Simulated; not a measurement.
**Te2Pt (Moncheite): what the settings do to the optical spectrum**

Settings are changed, step by step, from a base run on Te2Pt (Moncheite). The cell comes from an older database entry, whose edges can differ from later determinations, mostly by under a per cent.

Calculated with an electronic-structure code; DFT, PBE, plane-wave PAW, default files, scalar-relativistic, independent-particle optical response without local fields.

The database entry behind the starting cell differs from later determinations by our own check (about 0.4 % short, ideal inner coordinate), so it need not match the best structure at ambient conditions.

## (1) The starting structure

The structure is trigonal, space group P-3m1 (No. 164). Conventional cell: a = 4.010 Å, b = 4.010 Å, c = 5.201 Å, α = 90.00°, β = 90.00°, γ = 120.00°. Pt has 6 Te at 2.66 Å nearest. Nearest to Te lie 3 Pt at 2.66 Å. Farther neighbours and most contacts between anions are not listed.

Coordinates:

```cif
data_structure
_symmetry_space_group_name_H-M 'P-3m1'
_symmetry_Int_Tables_number 164
_cell_length_a 4.0100
_cell_length_b 4.0100
_cell_length_c 5.2010
_cell_angle_alpha 90.000
_cell_angle_beta 90.000
_cell_angle_gamma 120.000
_cell_volume 72.43
loop_
_atom_site_label
_atom_site_type_symbol
_atom_site_symmetry_multiplicity
_atom_site_Wyckoff_symbol
_atom_site_fract_x
_atom_site_fract_y
_atom_site_fract_z
_atom_site_occupancy
Pt1 Pt 1 a 0.00000 0.00000 0.00000 1
Te1 Te 2 d 0.66667 0.33333 0.75000 1
```

## (2) Spectrum

The spectrum is a sum over vertical transitions between filled and empty bands at the fixed density, so many empty bands are needed.

input.yaml reads:

```yaml
crystal:
  lattice:
    - [4.01, 0.0, 0.0]
    - [-2.005, 3.4727618692, 0.0]
    - [0.0, 0.0, 5.201]
  atoms:
    - { symbol: Pt, position: [0.0, 0.0, 0.0] }
    - { symbol: Te, position: [0.6666666667, 0.3333333333, 0.75] }
    - { symbol: Te, position: [0.3333333333, 0.6666666667, 0.25] }
kpoints:
  mp_grid: { grid: [9, 9, 6] }
scf:
  occupations: { method: fermi_dirac, width: 0.05 }
hamiltonian:
  xc: pbe
  pseudopotentials: { kind: paw }
output:
  optics:
    e_range: [0, 20]
    de: 0.05
    sigma: 0.1
    drude_damping: 0.05
    nscf_kmesh: { grid: [12, 12, 8] }
    bands: { spectra_wanted_up_to: 20 }
```

The run is started by

```
dft run input.yaml --threads 4 --pin off --max-ram 8192MiB --backend cpu --events-out ev --progress --plain --runs-dir out
```

Numbers of over 12 decimals in the logs are rounded to 6 here.

The program printed:

```text
[...]
Crystal: 3 atoms, lattice volume = 72.428 Å³
Basis set: ecut = 420 eV, 1409 PW (Γ)
Bands: 30, of which v1, the nominal top of the filled ones, is band 25 counted from 1 (24 counted from 0)
[...]
Space group: P-3m1 (ITA 164), of the structure as read, at distance tolerance 4.2e-5 Å
k-points: 62 of 486
[...]
SCF 1 converged in 8 iterations: F = -26483.956090 eV  dr2 = 3.74e-12
[...]
SCF converged after 8 iterations
Free energy (F): -26483.956090 eV
[...]
Fermi energy:    14.156572 eV
[...]
(head of the table of spectra)
# intraband_term = drude
# n_periodic_directions = 3
# eps1_interband_at_0(xx yy zz xy xz yz) = 94.655248 94.655248 78.492780 0.000000 0.000000 0.000000
# eps1_interband_at_0_completed(xx yy zz) = 94.734673 94.734673 78.571784
# k_sum = mesh_cells
# eps2_relative_error = 0.0008
# drude_weight_relative_error = 0.0015
# eps1_interband_at_0_relative_error = 0.0074
# f_sum_interband_n_eff(xx yy zz) = 36.911194 36.911194 37.058016
# f_sum_interband_n_eff_momentum_only(xx yy zz) = 19.382317 19.382317 19.450748
# fermi_ev = 14.162254
# fermi_mp_grid = 12 12 8
# fermi_mp_shift = 0 0 0
# occupation_method = fermi_dirac
# smearing_width_ev = 5e-2
# drude_damping_ev = 5e-2
# drude_plasma_energy_squared_ev2(xx yy zz xy xz yz) = 18.707750 18.707750 16.285761 -0.000000 -0.000000 0.000000
# drude_plasma_energy_ev(xx yy zz) = 4.325246 4.325246 4.035562
# f_sum_intraband_n_eff(xx yy zz) = 0.982682 0.982682 0.855460
# f_sum_n_eff(xx yy zz) = 37.893876 37.893876 37.913476 of n_electrons = 50.000000
```

It took 6 min on 4 threads of Arm Neoverse V2, shared host; peak memory 2 GiB.

Numbers from this step:

- main peak of the optical conductivity above 1 eV, first axis: 1.706 eV
- Drude plasma energy, first axis: 4.325 eV
- bands summed: 68
- spectra valid up to: 29.98 eV
- program's estimate of the k-sum error in Im epsilon: 0.08 %
- electrons in the f-sum: 37.89

The Im ε has structure finer than the step of the table below, so its rows give means over 0.5 eV, whole bins alone (the curve runs from 0.3 to 20 eV). Peaks (eV: height): E ∥ x or y 0.80: 55.3; E ∥ z 0.75: 32.4, 2.25: 27.9, 4.55: 9.64.

Table of Im ε by photon energy; means over each step:

```csv
photon energy (eV),E ∥ x or y,E ∥ z
1.0,45.3,24.6
1.5,37.9,19.9
2.0,29.7,25.7
2.5,18.7,21.7
3.0,10.3,12.4
3.5,7.31,8.87
4.0,7.16,5.63
4.5,7.95,8.51
5.0,6.83,7.16
5.5,6.82,6.16
6.0,7.43,5.83
6.5,6.72,4.98
7.0,6.52,3.36
7.5,4.92,3.19
8.0,3.54,4.01
8.5,3.11,4.51
9.0,3.22,4.14
9.5,3.47,4.29
10.0,3.87,3.52
10.5,3.28,3.11
11.0,2.79,2.82
11.5,2.36,2.67
12.0,2.06,2.27
12.5,1.90,2.08
13.0,1.74,2.07
13.5,1.45,1.88
14.0,1.41,1.68
14.5,1.28,1.54
15.0,1.11,1.40
15.5,1.03,1.25
16.0,0.962,1.22
16.5,0.869,1.10
17.0,0.713,0.916
17.5,0.677,0.851
18.0,0.619,0.730
18.5,0.541,0.693
19.0,0.512,0.632
19.5,0.505,0.606
```

## (3) Functional LDA

Another local or semilocal functional on the same cell shows how much of the result is the choice of functional.

This step: DFT, LDA, plane-wave PAW, default files, scalar-relativistic, independent-particle optical response without local fields.

input.yaml, as its differences from that of step 2:

```diff
@@ -14,3 +14,3 @@
 hamiltonian:
-  xc: pbe
+  xc: lda
   pseudopotentials: { kind: paw }
```

The program printed:

```text
[...]
Crystal: 3 atoms, lattice volume = 72.428 Å³
Basis set: ecut = 420 eV, 1409 PW (Γ)
Bands: 30, of which v1, the nominal top of the filled ones, is band 25 counted from 1 (24 counted from 0)
[...]
k-points: 62 of 486
[...]
SCF 1 converged in 9 iterations: F = -25900.607100 eV  dr2 = 2.18e-13
[...]
SCF converged after 9 iterations
Free energy (F): -25900.607100 eV
[...]
Fermi energy:    13.788922 eV
[...]
(head of the table of spectra)
# intraband_term = drude
# n_periodic_directions = 3
[...]
# eps1_interband_at_0_completed(xx yy zz) = 99.065296 99.065296 80.636019
# k_sum = mesh_cells
# eps2_relative_error = 0.0009
# drude_weight_relative_error = 0.0015
# eps1_interband_at_0_relative_error = 0.0076
# f_sum_interband_n_eff(xx yy zz) = 36.994498 36.994498 37.164566
# f_sum_interband_n_eff_momentum_only(xx yy zz) = 19.379228 19.379228 19.457171
# fermi_ev = 13.795153
# fermi_mp_grid = 12 12 8
# fermi_mp_shift = 0 0 0
# occupation_method = fermi_dirac
# smearing_width_ev = 5e-2
# drude_damping_ev = 5e-2
[...]
# drude_plasma_energy_ev(xx yy zz) = 4.413603 4.413603 4.078795
# f_sum_intraband_n_eff(xx yy zz) = 1.023242 1.023242 0.873887
# f_sum_n_eff(xx yy zz) = 38.017739 38.017739 38.038453 of n_electrons = 50.000000
```

Run time: 5.8 min. Hardware: 4 threads; peak memory 2 GiB.

Read-outs, printed or worked out from the files:

| Property | Result |
| --- | --- |
| main peak of the optical conductivity above 1 eV, first axis | 1.685 eV |
| Drude plasma energy, first axis | 4.414 eV |
| spectra valid up to | 29.95 eV |
| program's estimate of the k-sum error in Im epsilon | 0.09 % |
| electrons in the f-sum | 38.02 |

The Im ε, E ∥ x or y has structure finer than the step of the table below, so its rows give means over 0.5 eV, whole bins alone (the curve runs from 0.3 to 20 eV). Peaks (eV: height): base run 0.80: 55.3; functional LDA 0.75: 56.7.

The runs together, line E ∥ x or y. Table of Im ε, E ∥ x or y by photon energy; means over each step:

```csv
photon energy (eV),base run,functional LDA
1.0,45.3,44.8
1.5,37.9,38.4
2.0,29.7,29.9
2.5,18.7,18.2
3.0,10.3,10.1
3.5,7.31,7.32
4.0,7.16,7.38
4.5,7.95,7.97
5.0,6.83,6.98
5.5,6.82,6.86
6.0,7.43,7.53
6.5,6.72,6.65
7.0,6.52,6.47
7.5,4.92,4.69
8.0,3.54,3.40
8.5,3.11,3.04
9.0,3.22,3.13
9.5,3.47,3.42
10.0,3.87,3.89
10.5,3.28,3.26
11.0,2.79,2.73
11.5,2.36,2.33
12.0,2.06,2.03
12.5,1.90,1.88
13.0,1.74,1.74
13.5,1.45,1.45
14.0,1.41,1.40
14.5,1.28,1.28
15.0,1.11,1.12
15.5,1.03,1.03
16.0,0.962,0.972
16.5,0.869,0.880
17.0,0.713,0.724
17.5,0.677,0.686
18.0,0.619,0.627
18.5,0.541,0.542
19.0,0.512,0.516
19.5,0.505,0.508
```

The conductivity's main peak above 1 eV goes from 1.71 to 1.69 eV and the Drude plasma energy along the first axis goes from 4.33 to 4.41 eV, at about the same cost.

## (4) Functional PBEsol

The geometry of step 2 again, with the functional changed.

This step: DFT, PBEsol, plane-wave PAW, default files, scalar-relativistic, independent-particle optical response without local fields.

input.yaml, as its differences from that of step 3:

```diff
@@ -14,3 +14,3 @@
 hamiltonian:
-  xc: lda
+  xc: pbesol
   pseudopotentials: { kind: paw }
```

Total energies of two functionals don't compare.

The program printed:

```text
[...]
Crystal: 3 atoms, lattice volume = 72.428 Å³
Basis set: ecut = 420 eV, 1409 PW (Γ)
Bands: 30, of which v1, the nominal top of the filled ones, is band 25 counted from 1 (24 counted from 0)
[...]
k-points: 62 of 486
[...]
SCF 1 converged in 9 iterations: F = -26188.028069 eV  dr2 = 5.96e-13
[...]
SCF converged after 9 iterations
Free energy (F): -26188.028069 eV
[...]
Fermi energy:    13.978837 eV
[...]
(head of the table of spectra)
# intraband_term = drude
# n_periodic_directions = 3
[...]
# eps1_interband_at_0_completed(xx yy zz) = 97.898132 97.898132 80.181046
# k_sum = mesh_cells
# eps2_relative_error = 0.0009
# drude_weight_relative_error = 0.0015
# eps1_interband_at_0_relative_error = 0.0076
# f_sum_interband_n_eff(xx yy zz) = 36.879351 36.879351 37.038859
# f_sum_interband_n_eff_momentum_only(xx yy zz) = 19.375083 19.375083 19.446886
# fermi_ev = 13.984667
# fermi_mp_grid = 12 12 8
# fermi_mp_shift = 0 0 0
# occupation_method = fermi_dirac
# smearing_width_ev = 5e-2
# drude_damping_ev = 5e-2
[...]
# drude_plasma_energy_ev(xx yy zz) = 4.402113 4.402113 4.084991
# f_sum_intraband_n_eff(xx yy zz) = 1.017921 1.017921 0.876544
# f_sum_n_eff(xx yy zz) = 37.897271 37.897271 37.915403 of n_electrons = 50.000000
```

Wall time 5.2 min (4 threads); peak memory 2 GiB.

Read-outs, printed or worked out from the files:

| Property | Result |
| --- | --- |
| main peak of the optical conductivity above 1 eV, first axis | 1.694 eV |
| Drude plasma energy, first axis | 4.402 eV |
| electrons in the f-sum | 37.90 |

The Im ε, E ∥ x or y has structure finer than the step of the table below, so its rows give means over 0.5 eV, whole bins alone (the curve runs from 0.3 to 20 eV). Peaks (eV: height): base run 0.80: 55.3; functional PBEsol 0.75: 56.5.

The runs together, line E ∥ x or y. The Im ε, E ∥ x or y by photon energy; means over each step:

```csv
photon energy (eV),base run,functional PBEsol
1.0,45.3,44.7
1.5,37.9,38.2
2.0,29.7,29.8
2.5,18.7,18.4
3.0,10.3,10.2
3.5,7.31,7.35
4.0,7.16,7.37
4.5,7.95,7.99
5.0,6.83,6.95
5.5,6.82,6.86
6.0,7.43,7.53
6.5,6.72,6.82
7.0,6.52,6.56
7.5,4.92,4.79
8.0,3.54,3.52
8.5,3.11,3.08
9.0,3.22,3.26
9.5,3.47,3.52
10.0,3.87,3.91
10.5,3.28,3.20
11.0,2.79,2.70
11.5,2.36,2.32
12.0,2.06,2.02
12.5,1.90,1.89
13.0,1.74,1.71
13.5,1.45,1.44
14.0,1.41,1.40
14.5,1.28,1.27
15.0,1.11,1.11
15.5,1.03,1.03
16.0,0.962,0.958
16.5,0.869,0.862
17.0,0.713,0.710
17.5,0.677,0.675
18.0,0.619,0.616
18.5,0.541,0.534
19.0,0.512,0.510
19.5,0.505,0.505
```

The conductivity's main peak above 1 eV goes from 1.71 to 1.69 eV and the Drude plasma energy along the first axis goes from 4.33 to 4.40 eV, at about the same cost.

## (5) Spin-orbit coupling

Does spin-orbit coupling matter here? It needs spinor wave functions, so it costs several times more.

This step: DFT, PBE, plane-wave PAW, default files, with spin-orbit coupling, independent-particle optical response without local fields.

input.yaml, as its differences from that of step 4:

```diff
@@ -14,4 +14,7 @@
 hamiltonian:
-  xc: pbesol
-  pseudopotentials: { kind: paw }
+  xc: pbe
+  pseudopotentials: { kind: paw_fr }
+magnetization:
+  noncollinear: true
+  spin_orbit: true
 output:
```

The program printed:

```text
Engine: dft, aarch64-unknown-linux-gnu
Pseudopotentials: kind: paw_fr
Pseudopotential: Pt, paw_fr, valence charge 18, recommended cutoff 420 eV (normal), Pt.paw#standard-fr
Pseudopotential: Te, paw_fr, valence charge 16, recommended cutoff 420 eV (normal), Te.paw#standard-fr
Functional definition: PBE
  parameter kappa = 0.804
  parameter beta = 0.066725
  exchange = pbe_x(kappa = kappa, mu = beta*pi^2/3)
  correlation = pbe_c(beta = beta)
non-collinear run that drives no moment, with spin-orbit: no starting moment large enough to seed its density (crystal.atoms[].spin), no starting occupations that ask for one, no magnetisation constraint and no magnetic field, so the semilocal B_xc is pinned to zero
Crystal: 3 atoms, lattice volume = 72.428 Å³
Basis set: ecut = 420 eV, 1409 PW (Γ)
Bands: 60, of which v1, the nominal top of the filled ones, is band 50 counted from 1 (49 counted from 0)
Symmetry: 12 space group operations + 12 with time reversal
Magnetic group: BNS 164.86 (UNI 1316), of the structure as read, at distance tolerance 4.2e-5 Å
k-points: 62 of 486
Projection manifold: j_resolved (fully-relativistic pseudo-atomic orbitals)
Non-local potential: Pt, projectors of the file, l = 0: 3, l = 1: 4, l = 2: 4, l = 3: 2
Non-local potential: Te, projectors of the file, l = 0: 2, l = 1: 4, l = 2: 4, l = 3: 4
PAW form: soft (Blöchl's): semilocal exchange-correlation on the pseudo side does not see the compensation charge
PAW one-centre angular grid: Pt, 590 points (default); XC on 64 Gauss nodes
PAW one-centre angular grid: Te, 590 points (default); XC on 64 Gauss nodes
Initial density: superposition of atomic densities (chi_scale 0.1, normalization cell, long waves kept (reshape's long-wave potential 0.01 eV rms))
Initial wavefunctions: pseudopotential atomic-orbital guess
Functional: x = pbe(κ = 0.804, μ = 0.219515), c = pbe(β = 0.066725)
SCF iter   1: F=—  HF=-26524.906370 eV  |F-HF|=—  |Δ(HF+E_count)|=         —  Δρ=7.81e-2  dr2=5.72e0  dr2_m=0.00e0 (ungated)  ethr=3.10e-3  |M|=0.00e0 ∫|m|=0.00e0 μB  |m|>n=0.0e0 m-floor=0.0e0 τ_xc=0.0e0  β_m=0.30  ⟨swp⟩=8.7  Hψ=9224  notcnv=0  defer=16
preconditioner: auto → Kerker (q_TF=auto, 2.565 Å⁻¹)  [metal: Δε(μ)=0.100 eV  Ē_g=8.994 eV  σ=0.050 eV  W_gap=0.46  n_scr=22 (ndim 8)  ℏωp=20.5 eV  f_vac=0.006  D(μ)=0.78/eV (n_scr^D=2)]
spin=Noncollinear: Kerker preconditioning applied to the charge; magnetization (m_x, m_y, m_z) channels mix plain (no charge-response kernel on spin).
SCF iter   2: F=—  HF=-26524.090858 eV  |F-HF|=—  |Δ(HF+E_count)|=   8.16e-1  Δρ=3.79e-2  dr2=1.02e0  dr2_m=0.00e0 (ungated)  ethr=3.10e-3  |M|=0.00e0 ∫|m|=0.00e0 μB  |m|>n=0.0e0 m-floor=0.0e0 τ_xc=0.0e0  β_m=0.41  ⟨swp⟩=2.2  Hψ=2799  notcnv=0  defer=176
SCF iter   3: F=—  HF=-26523.936946 eV  |F-HF|=—  |Δ(HF+E_count)|=   1.54e-1  Δρ=1.18e-2  dr2=4.85e-2  dr2_m=0.00e0 (ungated)  ethr=2.04e-3  |M|=0.00e0 ∫|m|=0.00e0 μB  |m|>n=0.0e0 m-floor=0.0e0 τ_xc=0.0e0  β_m=0.70  ⟨swp⟩=2.0  Hψ=2478  notcnv=0  defer=176
SCF iter   4: F=—  HF=-26523.948218 eV  |F-HF|=—  |Δ(HF+E_count)|=   1.13e-2  Δρ=2.09e-3  dr2=4.89e-3  dr2_m=0.00e0 (ungated)  ethr=9.70e-5  |M|=0.00e0 ∫|m|=0.00e0 μB  |m|>n=0.0e0 m-floor=0.0e0 τ_xc=0.0e0  β_m=0.71  ⟨swp⟩=2.0  Hψ=2345  notcnv=0  defer=186
SCF iter   5: F=—  HF=-26523.947940 eV  |F-HF|=—  |Δ(HF+E_count)|=   2.77e-4  Δρ=1.01e-3  dr2=1.16e-3  dr2_m=0.00e0 (ungated)  ethr=9.79e-6  |M|=0.00e0 ∫|m|=0.00e0 μB  |m|>n=0.0e0 m-floor=0.0e0 τ_xc=0.0e0  β_m=0.86  ⟨swp⟩=1.2  Hψ=1783  notcnv=0  defer=186
SCF iter   6: F=—  HF=-26523.948026 eV  |F-HF|=—  |Δ(HF+E_count)|=   8.57e-5  Δρ=2.22e-4  dr2=3.82e-5  dr2_m=0.00e0 (ungated)  ethr=2.32e-6  |M|=0.00e0 ∫|m|=0.00e0 μB  |m|>n=0.0e0 m-floor=0.0e0 τ_xc=0.0e0  β_m=0.93  ⟨swp⟩=2.0  Hψ=2420  notcnv=0  defer=186
SCF iter   7: F=—  HF=-26523.948046 eV  |F-HF|=—  |Δ(HF+E_count)|=   2.01e-5  Δρ=9.06e-5  dr2=9.40e-6  dr2_m=0.00e0 (ungated)  ethr=7.65e-8  |M|=0.00e0 ∫|m|=0.00e0 μB  |m|>n=0.0e0 m-floor=0.0e0 τ_xc=0.0e0  β_m=0.96  ⟨swp⟩=2.1  Hψ=2514  notcnv=0  defer=186
SCF iter   8: F=—  HF=-26523.948052 eV  |F-HF|=—  |Δ(HF+E_count)|=   5.47e-6  Δρ=1.87e-5  dr2=2.48e-7  dr2_m=0.00e0 (ungated)  ethr=1.88e-8  |M|=0.00e0 ∫|m|=0.00e0 μB  |m|>n=0.0e0 m-floor=0.0e0 τ_xc=0.0e0  β_m=0.98  ⟨swp⟩=2.0  Hψ=2452  notcnv=0  defer=186
SCF iter   9: F=—  HF=-26523.948051 eV  |F-HF|=—  |Δ(HF+E_count)|=   4.90e-7  Δρ=6.16e-6  dr2=3.37e-8  dr2_m=0.00e0 (ungated)  ethr=4.97e-10  |M|=0.00e0 ∫|m|=0.00e0 μB  |m|>n=0.0e0 m-floor=0.0e0 τ_xc=0.0e0  β_m=0.99  ⟨swp⟩=2.9  Hψ=3341  notcnv=0  defer=186
SCF iter  10: F=—  HF=-26523.948051 eV  |F-HF|=—  |Δ(HF+E_count)|=   6.29e-9  Δρ=1.31e-6  dr2=1.38e-9  dr2_m=0.00e0 (ungated)  ethr=6.75e-11  |M|=0.00e0 ∫|m|=0.00e0 μB  |m|>n=0.0e0 m-floor=0.0e0 τ_xc=0.0e0  β_m=1.00  ⟨swp⟩=2.0  Hψ=2332  notcnv=0  defer=186
SCF iter  11: F=—  HF=-26523.948051 eV  |F-HF|=—  |Δ(HF+E_count)|=  8.51e-10  Δρ=4.69e-7  dr2=2.02e-10  dr2_m=0.00e0 (ungated)  ethr=2.76e-12  |M|=0.00e0 ∫|m|=0.00e0 μB  |m|>n=0.0e0 m-floor=0.0e0 τ_xc=0.0e0  β_m=1.00  ⟨swp⟩=2.0  Hψ=3071  notcnv=0  defer=186
SCF iter  12: F=—  HF=-26523.948051 eV  |F-HF|=—  |Δ(HF+E_count)|=  8.00e-11  Δρ=1.76e-7  dr2=2.80e-11  dr2_m=0.00e0 (ungated)  ethr=1.00e-12  |M|=0.00e0 ∫|m|=0.00e0 μB  |m|>n=0.0e0 m-floor=0.0e0 τ_xc=0.0e0  β_m=1.00  ⟨swp⟩=2.5  Hψ=3040  notcnv=0  defer=186
SCF iter  13: F=-26523.948051 eV  HF=-26523.948051 eV  |F-HF|=0.00e0  |Δ(HF+E_count)|=  2.18e-11  Δρ=3.83e-8  dr2=1.51e-12  dr2_m=0.00e0 (ungated)  ethr=1.00e-12  |M|=0.00e0 ∫|m|=0.00e0 μB  |m|>n=0.0e0 m-floor=0.0e0 τ_xc=0.0e0  ⟨swp⟩=10.3  Hψ=5742  notcnv=0
SCF 1 converged in 13 iterations: F = -26523.948051 eV  dr2 = 1.51e-12
[...]
NSCF: frozen V_eff on 131 k-points
```

Run time: 29 min. Hardware: 4 threads; peak memory 5.9 GiB.

The column dr2 measures how far the density is from self-consistency, as an energy; F and HF (Harris–Foulkes) agree once it is small.

The run was cut off at the time limit after its SCF cycle had converged; no result of it is taken.

## (6) Cost and result

Missteps, static runs and runs along another axis are left out of this table.

Times are for 4 threads of Arm Neoverse V2, shared host. The series side by side:

```csv
no.,run,"Drude plasma energy, first axis (eV)","main peak of the optical conductivity above 1 eV, first axis (eV)",time,memory (GiB)
1,spectrum,4.325,1.706,6 min,2.0
2,functional LDA,4.414,1.685,5.8 min,2.0
3,functional PBEsol,4.402,1.694,5.2 min,2.0
```

## (7) Summary of results

| Quantity | Value |
| --- | --- |
| main peak of the optical conductivity above 1 eV, first axis | 1.71 eV |
| Drude plasma energy, first axis | 4.33 eV |

The Drude plasma energy along the first axis moves most in “functional LDA” (+2 %) and “functional PBEsol” (+2 %). Along x the bare Drude plasma energy is 4.3 eV; Re ε first rises through zero at 0.56 eV, far lower, because interband transitions screen the carriers. Im ε is 38 there, so the loss peak at that energy is weak. Across the runs of step 6 the Drude plasma energy, first axis runs from 4.33 eV (spectrum) to 4.41 eV (functional LDA). In the base run ε includes the program's bounded estimate of what the bands above those summed add. The carriers' damping of 0.05 eV is typed, not computed; at 0.8 eV the carriers give 3 % of Im ε along the first axis; the rest comes from the sum over bands, which at low energy also holds close bands and the noise of the mesh. Spin-orbit coupling is left out of the base run although heavy atoms are present. The Fermi-Dirac width of 0.05 eV acts as an electron temperature of 580 K in the carriers' term. Besides steps told in other documents, this task had 1 step that ran out of time; those not told in a step above aren't shown.

[Logs are printed without paths, hosts, clocks, repeated set-up lines and the standing remarks that a program may print on its own settings, such as how far it seeks lower states.]

[Hosts, paths, dates, database ids (printed as entryN), source tags and the programs' standing remarks are cut or masked in the printed files.]
